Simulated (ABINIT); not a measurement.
# How the form of the self-energy moves the gap of CsI (Fm-3m), part 2 of 2

Aim: compare treatments of exchange, screening and correlation for the gap of CsI (Fm-3m).

ABINIT 10.8.3.22 (patched build); LDA and many-body steps on it, plane waves. Known limits of the many-body steps: not at the basis limit; no spin-orbit coupling; coarse k mesh.

So far. Step 6 (G0W0, von der Linden-Horsch plasmon pole): Against G0W0 in ABINIT (2×2×2 mesh, 97 bands, screening to 122.5 eV, Godby-Needs plasmon pole), the gap moves by +0.112 eV. Step 7 (G0W0, Engel-Farid plasmon pole): Against G0W0 in ABINIT (2×2×2 mesh, 97 bands, screening to 122.5 eV, Godby-Needs plasmon pole), the gap moves by +0.050 eV.

### 8. One-shot SEX

This step: one-shot SEX on LDA, plane waves, norm-conserving pseudopotentials.

run.abi

```
acell 3*1.0 Angstrom
rprim 
  -0.000000000000 3.905081252000 3.905081252000
  3.905081252000 0.000000000000 3.905081252000
  3.905081252000 3.905081252000 0.000000000000
ntypat 2
znucl 55 53
natom 2
typat 1 2
xred 
  0.000000000000 0.000000000000 0.000000000000
  0.500000000000 0.500000000000 0.500000000000
pp_dirpath "pseudos"
pseudos "Cs.upf, I.upf"
ecut 31
ngkpt 2 2 2
nshiftk 1
shiftk 0 0 0
kptopt 1
chksymbreak 0
istwfk *1
occopt 1
irdwfk 1
optdriver 4
nband 97
gwcalctyp 6
ecutsigx 31
symsigma 1
nkptgw 1
kptgw 
  0.0000000000 0.0000000000 0.0000000000
bdgw 
  6 12
ecuteps 4.5
irdscr 1
indata_prefix "in"
outdata_prefix "out"
tmpdata_prefix "tmp"
```

Launch:

```bash
$ abinit run.abi > log
```

Numbers of over 12 decimals in the logs are rounded to 6 here.

The program printed:

```text
.Version 10.8.3.22 of ABINIT. v10.8.2 released Aug 2026.

 Symmetries : space group Fm -3 m (#225); Bravais cF (face-center cubic)
[... echo of the input left out ...]
== DATASET  1 ==================================================================
-   mpi_nproc: 1, omp_nthreads: -1 (-1 if OMP is not activated)

--- !DatasetInfo
iteration_state: {dtset: 1, }
dimensions: {natom: 2, nkpt: 3, mband: 97, nsppol: 1, nspinor: 1, nspden: 1, mpw: 6710, }
cutoff_energies: {ecut:  31.0, pawecutdg:  -1.0, }
[...]
10   5.013  -6.962  -2.832   1.313   1.000   0.000  -1.519   5.443  10.456
       11   5.013  -6.962  -2.832   1.313   1.000   0.000  -1.519   5.443  10.456
       12   5.013  -6.962  -2.832   1.313   1.000   0.000  -1.519   5.443  10.456

== END DATASET(S) ==============================================================
================================================================================

 -outvars: echo values of variables after computation  --------
           etotal      0.0000000000E+00
            nband          97
             nkpt           3
          spgroup         225
 [... the other variables as echoed above ...]

 Calculation completed.
```

Run time: 2.5 s. Hardware: 1 MPI rank of Arm Neoverse V2, shared host; peak memory 0.25 GiB.

Numbers from this step:

```yaml
quasiparticle_gap_on_the_points_computed: 4.034 eV
starting_gap_on_the_mesh: 3.537 eV
k_of_the_valence_top: 0, 0, 0
k_of_the_conduction_bottom: 0, 0, 0
least_direct_quasiparticle_gap_on_the_computed_points: 4.034 eV
```

Against G0W0 in ABINIT (2×2×2 mesh, 97 bands, screening to 122.5 eV, Godby-Needs plasmon pole), the gap moves by −1.518 eV.

### 9. One-shot COHSEX

This step: one-shot COHSEX on LDA, plane waves, norm-conserving pseudopotentials.

Changes to run.abi since step 8:

```diff
@@ -25,3 +25,3 @@
 nband 97
-gwcalctyp 6
+gwcalctyp 7
 ecutsigx 31
```

Launch:

```bash
$ abinit run.abi > log
```

The program printed:

```text
.Version 10.8.3.22 of ABINIT. v10.8.2 released Aug 2026.

 Symmetries : space group Fm -3 m (#225); Bravais cF (face-center cubic)
[... echo of the input left out ...]
== DATASET  1 ==================================================================
-   mpi_nproc: 1, omp_nthreads: -1 (-1 if OMP is not activated)

--- !DatasetInfo
iteration_state: {dtset: 1, }
dimensions: {natom: 2, nkpt: 3, mband: 97, nsppol: 1, nspinor: 1, nspden: 1, mpw: 6710, }
cutoff_energies: {ecut:  31.0, pawecutdg:  -1.0, }
[...]
10   5.013  -6.962  -2.832  -3.609   1.000   0.000  -6.441   0.521   5.534
       11   5.013  -6.962  -2.832  -3.609   1.000   0.000  -6.441   0.521   5.534
       12   5.013  -6.962  -2.832  -3.609   1.000   0.000  -6.441   0.521   5.534

== END DATASET(S) ==============================================================
================================================================================

 -outvars: echo values of variables after computation  --------
           etotal      0.0000000000E+00
            nband          97
             nkpt           3
          spgroup         225
 [... the other variables as echoed above ...]

 Calculation completed.
```

Elapsed: 2.5 s, on 1 MPI rank; peak memory 0.25 GiB.

This step gave:

| Property | Result |
| --- | --- |
| quasiparticle gap on the points computed | 6.863 eV |
| starting gap on the mesh | 3.537 eV |
| k of the valence top | 0, 0, 0 |
| k of the conduction bottom | 0, 0, 0 |
| least direct quasiparticle gap on the computed points | 6.863 eV |

Against G0W0 in ABINIT (2×2×2 mesh, 97 bands, screening to 122.5 eV, Godby-Needs plasmon pole), the gap moves by +1.311 eV.

### 10. One-shot Hartree-Fock

This step: one-shot Hartree-Fock on LDA, plane waves, norm-conserving pseudopotentials.

Changes to run.abi since step 9:

```diff
@@ -24,4 +24,4 @@
 optdriver 4
-nband 97
-gwcalctyp 7
+nband 12
+gwcalctyp 5
 ecutsigx 31
@@ -33,4 +33,3 @@
   6 12
-ecuteps 4.5
-irdscr 1
+ixc_sigma 40
 indata_prefix "in"
```

Launch:

```bash
$ abinit run.abi > log
```

The program printed:

```text
.Version 10.8.3.22 of ABINIT. v10.8.2 released Aug 2026.

 Symmetries : space group Fm -3 m (#225); Bravais cF (face-center cubic)
[... echo of the input left out ...]
== DATASET  1 ==================================================================
-   mpi_nproc: 1, omp_nthreads: -1 (-1 if OMP is not activated)

--- !DatasetInfo
iteration_state: {dtset: 1, }
dimensions: {natom: 2, nkpt: 3, mband: 12, nsppol: 1, nspinor: 1, nspden: 1, mpw: 6710, }
cutoff_energies: {ecut:  31.0, pawecutdg:  -1.0, }
[...]
10   5.013  -6.962  -2.832   0.000   1.000   0.000  -2.832   4.130   9.143
       11   5.013  -6.962  -2.832   0.000   1.000   0.000  -2.832   4.130   9.143
       12   5.013  -6.962  -2.832   0.000   1.000   0.000  -2.832   4.130   9.143

== END DATASET(S) ==============================================================
================================================================================

 -outvars: echo values of variables after computation  --------
           etotal      0.0000000000E+00
            nband          12
             nkpt           3
          spgroup         225
 [... the other variables as echoed above ...]

 Calculation completed.
```

It took 2.3 s on 1 MPI rank; peak memory 0.22 GiB.

This step gave:

| Property | Result |
| --- | --- |
| quasiparticle gap on the points computed | 10.16 eV |
| starting gap on the mesh | 3.537 eV |
| k of the valence top | 0, 0, 0 |
| k of the conduction bottom | 0, 0, 0 |
| least direct quasiparticle gap on the computed points | 10.16 eV |

Against G0W0 in ABINIT (2×2×2 mesh, 97 bands, screening to 122.5 eV, Godby-Needs plasmon pole), the gap moves by +4.612 eV.

### 11. Screening, 2×2×2 mesh, 97 bands, screening to 122.5 eV

This step: RPA screening on LDA, plane waves, norm-conserving pseudopotentials.

Changes to run.abi since step 10:

```diff
@@ -23,13 +23,14 @@
 irdwfk 1
-optdriver 4
-nband 12
-gwcalctyp 5
-ecutsigx 31
-symsigma 1
-nkptgw 1
-kptgw 
-  0.0000000000 0.0000000000 0.0000000000
-bdgw 
-  6 12
-ixc_sigma 40
+optdriver 3
+nband 97
+ecuteps 4.5
+inclvkb 2
+awtr 1
+symchi 1
+gwcalctyp 2
+nfreqre 16
+freqremax 40 eV
+nfreqim 8
+spmeth 1
+nomegasf 120
 indata_prefix "in"
```

Launch:

```bash
$ abinit run.abi > log
```

The program printed:

```text
.Version 10.8.3.22 of ABINIT. v10.8.2 released Aug 2026.

 Symmetries : space group Fm -3 m (#225); Bravais cF (face-center cubic)
[... echo of the input left out ...]
== DATASET  1 ==================================================================
-   mpi_nproc: 1, omp_nthreads: -1 (-1 if OMP is not activated)

--- !DatasetInfo
iteration_state: {dtset: 1, }
dimensions: {natom: 2, nkpt: 3, mband: 97, nsppol: 1, nspinor: 1, nspden: 1, mpw: 6710, }
cutoff_energies: {ecut:  31.0, pawecutdg:  -1.0, }
electrons: {nelect:   1.60000000E+01, charge:   0.00000000E+00, occopt:   1.00000000E+00, tsmear:   1.00000000E-02, }

 SCREENING: Calculation of the susceptibility and dielectric matrices

 Based on a program developped by R.W. Godby, V. Olevano, G. Onida, and L. Reining.
 Incorporated in ABINIT by V. Olevano, G.-M. Rignanese, and M. Torrent.
.Using double precision arithmetic ; gwpc =  8

[... cell and pseudopotentials left out ...]
--------------------------------------------------------------------------------

 ==== K-mesh for the wavefunctions ====
 Number of points in the irreducible wedge :     3
[... list of points left out ...]
 Together with 48 symmetry operations and time-reversal symmetry
 yields     8 points in the full Brillouin Zone.

 ==== Q-mesh for the screening function ====
 Number of points in the irreducible wedge :     3
[... list of points left out ...]
 Together with 48 symmetry operations and time-reversal symmetry
 yields     8 points in the full Brillouin Zone.

 setmesh: FFT mesh size selected  =    36x   36x   36
          total number of points  =        46656

 vcoul_init : cutoff-mode = AUXILIARY_FUNCTION
 q-points for optical limit:   1
     1)      0.000010    0.000020    0.000030

- screening: taking advantage of time-reversal symmetry
- Maximum band index for partially occupied states nbvw = 8
- Remaining bands to be divided among processors   nbcw = 89
- Number of bands treated by each node ~89

 Number of electrons calculated from density =   16.0000; Expected =   16.0000
 average of density, n =  0.019907
 r_s =    2.2889
 omega_plasma =   13.6100 [eV]

 calculating chi0 at frequencies [eV] :
  1    0.000000E+00    0.000000E+00
  2    2.666667E+00    0.000000E+00
  3    5.333333E+00    0.000000E+00
[...]
23    0.000000E+00    3.466223E+01
 24    0.000000E+00    4.880479E+01

--------------------------------------------------------------------------------
  q-point number  1        q = ( 0.000000, 0.000000, 0.000000) [r.l.u.]
--------------------------------------------------------------------------------
[... chi0 elements left out ...]
  [... further frequencies ...]

 No. of calculated frequencies >  15, stop printing
 For q-point:  0.000010 0.000020 0.000030
  dielectric constant =   2.9531
  dielectric constant without local fields =   3.6131

  Average fulfillment of the sum rule on Im[epsilon] for q-point    1 :     83.32  [%]
[... wings left out ...]
  q-point number  2        q = ( 0.500000, 0.000000, 0.000000) [r.l.u.]
--------------------------------------------------------------------------------
[... chi0 elements left out ...]
  [... further frequencies ...]

 No. of calculated frequencies >  15, stop printing
  Average fulfillment of the sum rule on Im[epsilon] for q-point    2 :     92.37  [%]

 [... 1 further q-points ...]
```

It took 17 s on 1 MPI rank; peak memory 0.59 GiB.

Numbers from this step:

- ε∞ with local fields, on this mesh, along the program's q direction: 2.953
- the same without local fields: 3.613
- plasma frequency: 13.61 eV
- plane waves in the screening matrix: 339

### 12. G0W0, contour deformation

This step: G0W0 on LDA, plane waves, norm-conserving pseudopotentials.

Changes to run.abi since step 11:

```diff
@@ -23,14 +23,14 @@
 irdwfk 1
-optdriver 3
+optdriver 4
 nband 97
+gwcalctyp 2
+ecutsigx 31
+symsigma 1
+nkptgw 1
+kptgw 
+  0.0000000000 0.0000000000 0.0000000000
+bdgw 
+  6 12
 ecuteps 4.5
-inclvkb 2
-awtr 1
-symchi 1
-gwcalctyp 2
-nfreqre 16
-freqremax 40 eV
-nfreqim 8
-spmeth 1
-nomegasf 120
+irdscr 1
 indata_prefix "in"
```

Launch:

```bash
$ abinit run.abi > log
```

The program printed:

```text
.Version 10.8.3.22 of ABINIT. v10.8.2 released Aug 2026.

 Symmetries : space group Fm -3 m (#225); Bravais cF (face-center cubic)
[... echo of the input left out ...]
== DATASET  1 ==================================================================
-   mpi_nproc: 1, omp_nthreads: -1 (-1 if OMP is not activated)

--- !DatasetInfo
iteration_state: {dtset: 1, }
dimensions: {natom: 2, nkpt: 3, mband: 97, nsppol: 1, nspinor: 1, nspden: 1, mpw: 6710, }
cutoff_energies: {ecut:  31.0, pawecutdg:  -1.0, }
[...]
7  -0.479 -10.842 -13.610   1.570   0.784  -0.275 -11.781  -0.939  -1.419
[...]
12   5.013  -6.962  -2.832  -2.679   0.822  -0.217  -5.769   1.192   6.206
       12   0.000   0.000   0.000  -0.002   0.000   0.000  -0.002  -0.002  -0.002

== END DATASET(S) ==============================================================
================================================================================

 -outvars: echo values of variables after computation  --------
           etotal      0.0000000000E+00
            nband          97
             nkpt           3
          spgroup         225
 [... the other variables as echoed above ...]

 Calculation completed.
```

Elapsed: 8.5 s, on 1 MPI rank; peak memory 0.5 GiB.

Numbers from this step:

```yaml
g0w0_gap_on_the_points_computed: 5.496 eV
starting_gap_on_the_mesh: 3.537 eV
k_of_the_valence_top: 0, 0, 0
k_of_the_conduction_bottom: 0, 0, 0
least_direct_g0w0_gap_on_the_computed_points: 5.496 eV
```

Against G0W0 in ABINIT (2×2×2 mesh, 97 bands, screening to 122.5 eV, Godby-Needs plasmon pole), the gap moves by −0.056 eV.

### 13. Screening, 2×2×2 mesh, 97 bands, screening to 122.5 eV

This step: RPA screening on LDA, plane waves, norm-conserving pseudopotentials.

Changes to run.abi since step 12:

```diff
@@ -23,14 +23,11 @@
 irdwfk 1
-optdriver 4
+optdriver 3
 nband 97
-gwcalctyp 2
-ecutsigx 31
-symsigma 1
-nkptgw 1
-kptgw 
-  0.0000000000 0.0000000000 0.0000000000
-bdgw 
-  6 12
 ecuteps 4.5
-irdscr 1
+inclvkb 2
+awtr 1
+symchi 1
+gwcalctyp 1
+nfreqre 0
+nfreqim 16
 indata_prefix "in"
```

Launch:

```bash
$ abinit run.abi > log
```

The program printed:

```text
.Version 10.8.3.22 of ABINIT. v10.8.2 released Aug 2026.

 Symmetries : space group Fm -3 m (#225); Bravais cF (face-center cubic)
[... echo of the input left out ...]
== DATASET  1 ==================================================================
-   mpi_nproc: 1, omp_nthreads: -1 (-1 if OMP is not activated)

--- !DatasetInfo
iteration_state: {dtset: 1, }
dimensions: {natom: 2, nkpt: 3, mband: 97, nsppol: 1, nspinor: 1, nspden: 1, mpw: 6710, }
cutoff_energies: {ecut:  31.0, pawecutdg:  -1.0, }
[...]
No. of calculated frequencies >  15, stop printing
 For q-point:  0.000010 0.000020 0.000030
  dielectric constant =   2.9492
  dielectric constant without local fields =   3.6072

  Average fulfillment of the sum rule on Im[epsilon] for q-point    1 :     83.32  [%]
[... wings left out ...]
  q-point number  2        q = ( 0.500000, 0.000000, 0.000000) [r.l.u.]
--------------------------------------------------------------------------------
[... chi0 elements left out ...]
  [... further frequencies ...]

 No. of calculated frequencies >  15, stop printing
  Average fulfillment of the sum rule on Im[epsilon] for q-point    2 :     92.37  [%]

 [... 1 further q-points ...]
```

Run time: 25 s. Hardware: 1 MPI rank; peak memory 0.37 GiB.

This step gave:

* ε∞ with local fields, on this mesh, along the program's q direction: 2.949
* the same without local fields: 3.607
* plasma frequency: 13.61 eV
* plane waves in the screening matrix: 339

### 14. G0W0, analytic continuation

This step: G0W0 on LDA, plane waves, norm-conserving pseudopotentials.

Changes to run.abi since step 13:

```diff
@@ -23,11 +23,16 @@
 irdwfk 1
-optdriver 3
+optdriver 4
 nband 97
+gwcalctyp 1
+ecutsigx 31
+symsigma 1
+nkptgw 1
+kptgw 
+  0.0000000000 0.0000000000 0.0000000000
+bdgw 
+  6 12
 ecuteps 4.5
-inclvkb 2
-awtr 1
-symchi 1
-gwcalctyp 1
-nfreqre 0
-nfreqim 16
+irdscr 1
+nomegasi 12
+omegasimax 25 eV
 indata_prefix "in"
```

Launch:

```bash
$ abinit run.abi > log
```

The program printed:

```text
.Version 10.8.3.22 of ABINIT. v10.8.2 released Aug 2026.

 Symmetries : space group Fm -3 m (#225); Bravais cF (face-center cubic)
[... echo of the input left out ...]
== DATASET  1 ==================================================================
-   mpi_nproc: 1, omp_nthreads: -1 (-1 if OMP is not activated)

--- !DatasetInfo
iteration_state: {dtset: 1, }
dimensions: {natom: 2, nkpt: 3, mband: 97, nsppol: 1, nspinor: 1, nspden: 1, mpw: 6710, }
cutoff_energies: {ecut:  31.0, pawecutdg:  -1.0, }
[...]
7  -1.769 -10.842 -13.610   1.521   0.800  -0.250 -11.824  -0.982  -2.751
[...]
12   3.724  -6.962  -2.832  -2.670   0.847  -0.181  -5.737   1.224   4.949
       12   0.000   0.000   0.000  -0.030  -0.013  -0.018  -0.048  -0.048  -0.048

== END DATASET(S) ==============================================================
================================================================================

 -outvars: echo values of variables after computation  --------
           etotal      0.0000000000E+00
            nband          97
             nkpt           3
          spgroup         225
 [... the other variables as echoed above ...]

 Calculation completed.
```

It took 10 s on 1 MPI rank; peak memory 0.48 GiB.

Numbers from this step:

| Item | Value |
| --- | --- |
| G0W0 gap on the points computed | 5.533 eV |
| starting gap on the mesh | 3.537 eV |
| k of the valence top | 0, 0, 0 |
| k of the conduction bottom | 0, 0, 0 |
| least direct G0W0 gap on the computed points | 5.533 eV |

Against G0W0 in ABINIT (2×2×2 mesh, 97 bands, screening to 122.5 eV, Godby-Needs plasmon pole), the gap moves by −0.019 eV.

### 15. Side by side

Times are wall times on 1 MPI rank of Arm Neoverse V2, shared host, good to a factor of about two. A run's time includes the screening step that it read.

```
                                     run   mesh  bands  screening cutoff (eV)  DFT gap (eV)  gap on the mesh (eV)  direct (eV)  ε∞ used   time
          G0W0, Godby-Needs plasmon pole  2×2×2     97                  122.5         3.537                 5.552        5.552     2.95   23 s
      G0W0, Hybertsen-Louie plasmon pole  2×2×2     97                  122.5         3.537                 5.672        5.672     2.95   23 s
G0W0, von der Linden-Horsch plasmon pole  2×2×2     97                  122.5         3.537                 5.664        5.664     2.95   17 s
          G0W0, Engel-Farid plasmon pole  2×2×2     97                  122.5         3.537                 5.602        5.602     2.95   17 s
                            one-shot SEX  2×2×2     97                  122.5         3.537                 4.034        4.034     2.95   14 s
                         one-shot COHSEX  2×2×2     97                  122.5         3.537                 6.863        6.863     2.95   14 s
                   one-shot Hartree-Fock  2×2×2      -                      -         3.537                10.164       10.164        -  2.3 s
               G0W0, contour deformation  2×2×2     97                  122.5         3.537                 5.496        5.496     2.95   26 s
             G0W0, analytic continuation  2×2×2     97                  122.5         3.537                 5.533        5.533     2.95   35 s
```

### 16. Outcome

```yaml
g0w0_godby_needs_plasmon_pole: 5.552 eV
g0w0_hybertsen_louie_plasmon_pole: 5.672 eV
g0w0_von_der_linden_horsch_plasmon_pole: 5.664 eV
g0w0_engel_farid_plasmon_pole: 5.602 eV
one_shot_sex: 4.034 eV
one_shot_cohsex: 6.863 eV
one_shot_hartree_fock: 10.164 eV
g0w0_contour_deformation: 5.496 eV
g0w0_analytic_continuation: 5.533 eV
known_limits: not at the basis limit; no spin-orbit coupling; coarse k mesh
```

G0W0, Hybertsen-Louie plasmon pole: +0.120 eV against G0W0, Godby-Needs plasmon pole. G0W0, von der Linden-Horsch plasmon pole: +0.112 eV against G0W0, Godby-Needs plasmon pole. G0W0, Engel-Farid plasmon pole: +0.050 eV against G0W0, Godby-Needs plasmon pole. One-shot SEX: −1.518 eV against G0W0, Godby-Needs plasmon pole. One-shot COHSEX: +1.311 eV against G0W0, Godby-Needs plasmon pole. One-shot Hartree-Fock: +4.612 eV against G0W0, Godby-Needs plasmon pole. G0W0, contour deformation: −0.056 eV against G0W0, Godby-Needs plasmon pole. G0W0, analytic continuation: −0.019 eV against G0W0, Godby-Needs plasmon pole. Bare exchange alone opens the gap to 10.16 eV; against G0W0, correlation takes back 4.61 eV. Static COHSEX lies above G0W0: it lacks the factor Z and overstates the Coulomb hole of the filled states. Bands and cutoff are finite, so the gap is not at the basis limit. The miss can reach some tenths of an eV and take either sign; the mesh is an error of its own. In the G0W0 runs levels were corrected at 1 k point alone, so a gap called «on the mesh» is the least over those, and an edge elsewhere would be missed. The 2×2×2 mesh is coarse for this cell, which bears on the long-range parts of exchange and screening. The many-body steps are scalar-relativistic: spin-orbit coupling is not in them.

[Paths, hosts, dates, memory and timing lines, banners, echoed tables and standing remarks are left out of the program output.]

[Logs are printed without paths, hosts, clocks, repeated set-up lines and the standing remarks that a program may print on its own settings, such as how far it seeks lower states.]

[Runs of the session that timed out or met a known fault of the program may be left out.]

[Hosts, paths, dates, database ids (printed as entryN), source tags and the programs' standing remarks are cut or masked in the printed files.]

[G0W0 gaps are taken among the corrected bands and points alone; a level outside them can change the order at an edge.]

[Where the unnamed code stands beside ABINIT at settings called matched, ABINIT's density can come from a denser mesh and the files from another edition; pairs whose starting gaps differed by over 0.03 eV were left out, so agreement reads better than it is.]
